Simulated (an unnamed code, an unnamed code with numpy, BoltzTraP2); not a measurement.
# Band extrema and thermoelectric coefficients of LiC, part 2 of 3

Aim: where do the bands of LiC have their extrema, how heavy are electrons and holes, and what Seebeck coefficient follows?

unnamed code; DFT PBEsol, scalar-relativistic, plane waves, PAW.

So far, gap on the ground-state mesh (eV): step 2 (a first look on a coarse mesh) 3.48; step 3 (the cell as tabulated) 3.24; step 4 (band mesh and path) 3.24; step 7 (curvature at the band edges) 3.24.

## 8. Boltzmann transport at constant relaxation time

Boltzmann transport with one relaxation time: doping only moves the chemical potential, and τ drops out of the Seebeck and Hall coefficients.

This step: DFT PBEsol, scalar-relativistic, plane waves, PAW (unnamed code with numpy post-processing).

This step gave:

| Property | Result |
| --- | --- |
| hole density-of-states mass at 300 K | 4.62 m_e, all valleys |
| electron density-of-states mass at 300 K | 0.671 m_e, all valleys; rough where light |
| gap used | 3.239 eV |

Rigid bands, constant relaxation time; rows that the mesh does not resolve are left out. Transport, by row, the first 40 of 48 rows:

```
T (K)  doping (cm^-3, + holes)  mu - E_VBM (eV)  S x (uV/K)  S y (uV/K)  S z (uV/K)  sigma/tau x (1/(Ω m s))  sigma/tau y (1/(Ω m s))  sigma/tau z (1/(Ω m s))  kappa_e/tau x (W/(m K s))  kappa_e/tau y (W/(m K s))  kappa_e/tau z (W/(m K s))  S² sigma/tau x (W/(m K² s))  S² sigma/tau y (W/(m K² s))  S² sigma/tau z (W/(m K² s))  R_H, B along z (cm³/C)  Lorenz number (1e-8 V²/K²)  conductivity mass (m_e)  minority/majority carriers  mean S with tau ~ 1/DOS (uV/K)
  300                 -1.00e21            3.517       -73.2         -55         -58                  3.19e19                  3.88e19                  3.56e19                    2.34e14                    2.78e14                    2.58e14                      1.71e11                      1.17e11                      1.20e11                -0.00551                        2.41                    0.795                    2.00e-60                           -14.3
  300                 -3.00e20            3.407      -113.1       -84.5       -84.2                  8.43e18                  1.40e19                  1.27e19                    6.34e13                    1.01e14                    9.25e13                      1.08e11                      1.00e11                      9.02e10                 -0.0187                        2.43                    0.721                    4.80e-58                           -26.6
  300                 -1.00e20            3.336        -155      -119.9      -118.8                  2.38e18                  5.28e18                  4.83e18                    2.11e13                    3.91e13                    3.57e13                      5.72e10                      7.59e10                      6.81e10                 -0.0588                        2.56                    0.677                    2.30e-56                           -41.1
  300                 -3.00e19            3.276      -201.9      -181.6      -180.9                  6.72e17                  1.68e18                  1.54e18                    6.09e12                    1.17e13                    1.07e13                      2.74e10                      5.53e10                      5.04e10                  -0.203                        2.44                    0.652                    7.70e-55                          -113.2
  300                 -1.00e19            3.237      -274.5      -261.3      -260.9                  2.25e17                  5.68e17                  5.22e17                    1.93e12                    3.78e12                    3.45e12                      1.70e10                      3.88e10                      3.55e10                  -0.615                        2.32                    0.643                    1.10e-53                          -194.5
  300                 -3.00e18            3.201      -370.1      -359.5      -359.2                  6.80e16                  1.72e17                  1.57e17                    5.64e11                    1.12e12                    1.02e12                       9.32e9                      2.22e10                      2.03e10                   -2.05                        2.27                    0.639                    1.40e-52                          -292.4
  300                 -1.00e18            3.172      -462.4      -452.6      -452.3                  2.27e16                  5.72e16                  5.26e16                    1.86e11                    3.70e11                    3.38e11                       4.86e9                      1.17e10                      1.08e10                   -6.17                        2.25                    0.638                    1.30e-51                          -385.3
  300                 -1.00e17            3.112      -659.7      -650.3        -650                  2.28e15                  5.73e15                  5.26e15                    1.86e10                    3.69e10                    3.37e10                       9.90e8                       2.42e9                       2.22e9                   -61.7                        2.24                    0.637                    1.30e-49                          -582.8
  300                  1.00e17           0.2022       906.1       925.8       886.7                  4.91e14                  3.00e15                  5.61e14                     2.97e9                    2.13e10                     2.88e9                       4.03e8                       2.57e9                       4.41e8                      63                        2.24                     2.09                    1.30e-49                           820.2
  300                  1.00e18           0.1426       707.7       727.4       688.3                  4.90e15                  3.00e16                  5.61e15                    2.97e10                    2.13e11                    2.88e10                       2.46e9                      1.59e10                       2.66e9                     6.3                        2.24                     2.09                    1.30e-51                           621.8
  300                  3.00e18           0.1142       613.2       632.9       593.8                  1.47e16                  8.99e16                  1.68e16                    8.91e10                    6.40e11                    8.64e10                       5.53e9                      3.60e10                       5.93e9                     2.1                        2.24                     2.09                    1.50e-52                           527.3
  300                  1.00e19           0.0828       509.9       529.6       490.4                  4.90e16                  3.00e17                  5.59e16                    2.97e11                    2.13e12                    2.88e11                      1.27e10                      8.40e10                      1.35e10                    0.63                        2.24                     2.09                    1.30e-53                             424
  300                  3.00e19           0.0539       416.5       436.3       396.8                  1.46e17                  8.98e17                  1.67e17                    8.86e11                    6.37e12                    8.59e11                      2.54e10                      1.71e11                      2.63e10                    0.21                        2.24                     2.09                    1.40e-54                           330.6
  300                  1.00e20           0.0208       317.1         337       296.8                  4.82e17                  2.98e18                  5.44e17                    2.91e12                    2.10e13                    2.82e12                      4.84e10                      3.38e11                      4.79e10                  0.0629                        2.23                     2.11                    1.20e-55                           231.1
  300                  3.00e20          -0.0125       233.4       253.6       211.8                  1.40e18                  8.85e18                  1.54e18                    8.30e12                    6.12e13                    8.05e12                      7.62e10                      5.69e11                      6.91e10                   0.021                        2.19                     2.15                    1.10e-56                           148.3
  300                  1.00e21          -0.0567       154.2       175.4       132.6                  4.29e18                  2.88e19                  4.34e18                    2.35e13                    1.83e14                    2.26e13                      1.02e11                      8.85e11                      7.63e10                 0.00627                        2.04                     2.26                    6.00e-58                            83.8
  600                 -1.00e21            3.497      -134.5      -103.5      -107.3                  3.18e19                  3.66e19                  3.40e19                    4.58e14                    4.92e14                    4.62e14                      5.76e11                      3.93e11                      3.92e11                -0.00548                        2.29                    0.824                    4.30e-30                             -35
  600                 -3.00e20            3.377      -201.6      -157.6      -159.6                  8.81e18                  1.29e19                  1.18e19                    1.38e14                    1.80e14                    1.69e14                      3.58e11                      3.21e11                      3.01e11                 -0.0184                        2.42                    0.756                    1.50e-28                             -63
  600                 -1.00e20            3.293      -272.4      -220.4      -221.3                  2.73e18                  4.70e18                  4.29e18                    4.72e13                    6.71e13                    6.28e13                      2.02e11                      2.28e11                      2.10e11                 -0.0561                        2.52                    0.722                    2.20e-27                          -115.8
  600                 -3.00e19            3.217      -359.9      -306.4      -306.8                  7.87e17                  1.47e18                  1.34e18                    1.46e13                    2.12e13                    1.97e13                      1.02e11                      1.38e11                      1.26e11                  -0.189                        2.57                    0.705                    3.20e-26                          -201.5
  600                 -1.00e19            3.155      -448.2      -394.8      -395.2                  2.59e17                  4.96e17                  4.54e17                    4.92e12                    7.15e12                    6.67e12                      5.21e10                      7.74e10                      7.09e10                  -0.571                        2.58                    0.699                    3.20e-25                          -290.5
  600                 -3.00e18            3.091      -549.5      -496.3      -496.6                  7.74e16                  1.50e17                  1.37e17                    1.48e12                    2.16e12                    2.01e12                      2.34e10                      3.69e10                      3.38e10                   -1.91                        2.58                    0.697                    3.70e-24                          -392.2
  600                 -1.00e18            3.034      -643.4      -590.3      -590.6                  2.58e16                  5.00e16                  4.57e16                    4.94e11                    7.20e11                    6.70e11                      1.07e10                      1.74e10                      1.59e10                   -5.73                        2.59                    0.696                    3.30e-23                          -486.2
  600                 -1.00e17            2.915      -841.5      -788.4      -788.7                  2.58e15                  5.00e15                  4.57e15                    4.95e10                    7.20e10                    6.70e10                       1.82e9                       3.11e9                       2.85e9                   -57.3                        2.59                    0.696                    3.30e-21                          -684.4
  600                  1.00e17           0.4769        1006        1032         986                  3.67e14                  2.74e15                  3.54e14                     3.14e9                    2.55e10                     2.85e9                       3.71e8                       2.92e9                       3.44e8                    61.5                        1.52                     2.44                    3.30e-21                           951.1
  600                  1.00e18           0.3578       807.1       833.8       787.6                  3.67e15                  2.74e16                  3.54e15                    3.14e10                    2.55e11                    2.85e10                       2.39e9                      1.91e10                       2.20e9                    6.15                        1.52                     2.44                    3.30e-23                           752.7
  600                  3.00e18            0.301       712.5       739.1       692.9                  1.10e16                  8.22e16                  1.06e16                    9.43e10                    7.66e11                    8.55e10                       5.58e9                      4.49e10                       5.10e9                    2.05                        1.52                     2.44                    3.70e-24                           658.1
  600                  1.00e19           0.2386       608.8       635.4       589.3                  3.66e16                  2.74e17                  3.54e16                    3.14e11                    2.55e12                    2.85e11                      1.36e10                      1.11e11                      1.23e10                   0.615                        1.52                     2.44                    3.30e-25                           554.6
  600                  3.00e19           0.1816       514.3       540.9       494.8                  1.10e17                  8.22e17                  1.06e17                    9.41e11                    7.65e12                    8.53e11                      2.90e10                      2.41e11                      2.59e10                   0.205                        1.52                     2.44                    3.70e-26                           460.4
  600                  1.00e20           0.1185       411.2       437.8       391.9                  3.64e17                  2.74e18                  3.49e17                    3.12e12                    2.54e13                    2.83e12                      6.15e10                      5.24e11                      5.37e10                  0.0614                        1.51                     2.45                    3.30e-27                           358.7
  600                  3.00e20           0.0592       318.3       344.6       299.4                  1.08e18                  8.17e18                  1.02e18                    9.24e12                    7.51e13                    8.35e12                      1.09e11                      9.71e11                      9.14e10                  0.0204                        1.51                     2.47                    3.50e-28                           269.4
  600                  1.00e21          -0.0111       219.4         245       201.9                  3.41e18                  2.69e19                  3.12e18                    2.98e13                    2.42e14                    2.66e13                      1.64e11                      1.61e12                      1.27e11                 0.00605                        1.49                     2.53                    2.70e-29                           182.8
  900                 -1.00e21            3.465        -183      -144.4      -147.7                  3.16e19                  3.38e19                  3.16e19                    6.39e14                    6.23e14                    5.82e14                      1.06e12                      7.04e11                      6.89e11                -0.00542                        2.11                    0.872                    8.40e-20                           -61.2
  900                 -3.00e20            3.328      -265.9      -216.2      -219.3                  9.09e18                  1.16e19                  1.07e19                    2.00e14                    2.22e14                    2.09e14                      6.43e11                      5.40e11                      5.14e11                 -0.0182                        2.23                     0.81                    1.60e-18                          -110.4
  900                 -1.00e20            3.226      -350.1      -294.1      -296.8                  2.94e18                  4.08e18                  3.76e18                    6.84e13                    8.05e13                    7.58e13                      3.60e11                      3.53e11                      3.32e11                 -0.0547                        2.31                    0.784                    1.80e-17                          -180.4
  900                 -3.00e19            3.125      -448.6        -390      -392.4                  8.68e17                  1.26e18                  1.16e18                    2.09e13                    2.51e13                    2.36e13                      1.75e11                      1.91e11                      1.78e11                  -0.183                        2.36                    0.772                    2.20e-16                          -273.9
  900                 -1.00e19            3.037      -541.5      -482.1      -484.4                  2.88e17                  4.22e17                  3.89e17                    7.00e12                    8.46e12                    7.97e12                      8.44e10                      9.82e10                      9.13e10                  -0.549                        2.37                    0.769                    2.10e-15                          -365.5
  900                 -3.00e18            2.943      -644.6      -584.9      -587.2                  8.62e16                  1.27e17                  1.17e17                    2.11e12                    2.55e12                    2.40e12                      3.58e10                      4.35e10                      4.04e10                   -1.83                        2.37                    0.768                    2.30e-14                          -468.1
  900                 -1.00e18            2.858        -739      -679.3      -681.6                  2.87e16                  4.24e16                  3.90e16                    7.02e11                    8.51e11                    8.02e11                      1.57e10                      1.96e10                      1.81e10                   -5.49                        2.37                    0.767                    2.10e-13                          -562.5
  900                 -1.00e17            2.679      -937.4      -877.6      -879.9                  2.87e15                  4.24e15                  3.91e15                    7.02e10                    8.52e10                    8.02e10                       2.52e9                       3.27e9                       3.02e9                   -54.9                        2.38                    0.767                    2.10e-11                          -760.8
```

Mean of the diagonal. Table of Seebeck coefficient by p-type doping:

```
p-type doping (cm^-3)  300 K (μV/K)  600 K (μV/K)  900 K (μV/K)
               1.0e17           906          1008          1055
               1.0e18           708           810           856
               3.0e18           613           715           762
               1.0e19           510           611           658
               3.0e19           416           517           563
               1.0e20           317           414           460
               3.0e20           233           321           366
               1.0e21           154           222           264
```

Density of states against energy, zero at the valence-band maximum; read off at these points:

```csv
energy (eV),density of states (states/eV/cell)
-1.40,2.72
-1.20,2.68
-1.00,2.6
-0.80,2.46
-0.60,3.06
-0.40,4.01
-0.20,2.84
-0.14,3.02
0.00,0.169
0.20,0
0.40,0
0.60,0
0.80,0
1.00,0
1.20,0
1.40,0
1.60,0
1.80,0
2.00,0
2.20,0
2.40,0
2.60,0
2.80,0
3.00,0
3.20,0
3.40,0.178
3.60,0.685
3.80,1.53
4.00,1.36
4.20,1.05
4.40,0.843
4.60,0.798
```

Settings: bands on 12×12×12 points, 1647 star functions (5 a point), sums on 63×72×77; no shift of the gap.

The thermal density-of-states mass of electrons, 0.67 mₑ, agrees with 0.67 mₑ from the curvature and the valley count.

Wall times in the study that this comes from, which may hold more runs than are used here (unnamed code, PBEsol, LiC, 4 atoms, cutoff 420 eV), all on 2 threads of Arm Neoverse V2, shared host:

| run | k-mesh | dense mesh | runs | wall time |
| --- | --- | --- | --- | --- |
| SCF | 6×6×6 | – | 1 | 0.77 s |
| relaxation of atoms | 8×8×8 | – | 1 | 6.6 s |
| SCF, dense-mesh levels and bands, from a saved state | 8×8×8 | 12×12×12 | 1 | 4.8 s |
| SCF and states at listed k-points, from a saved state | 8×8×8 | – | 3 | 2 to 4.2 s each |

(Part 2 of 3 ends here.)

[Launcher and loader lines and one remark on files are left out of these logs.]

[Logs are printed without paths, hosts, clocks, repeated set-up lines and the standing remarks that a program may print on its own settings, such as how far it seeks lower states.]

[Hosts, paths, dates, database ids (printed as entryN), source tags and the programs' standing remarks are cut or masked in the printed files.]
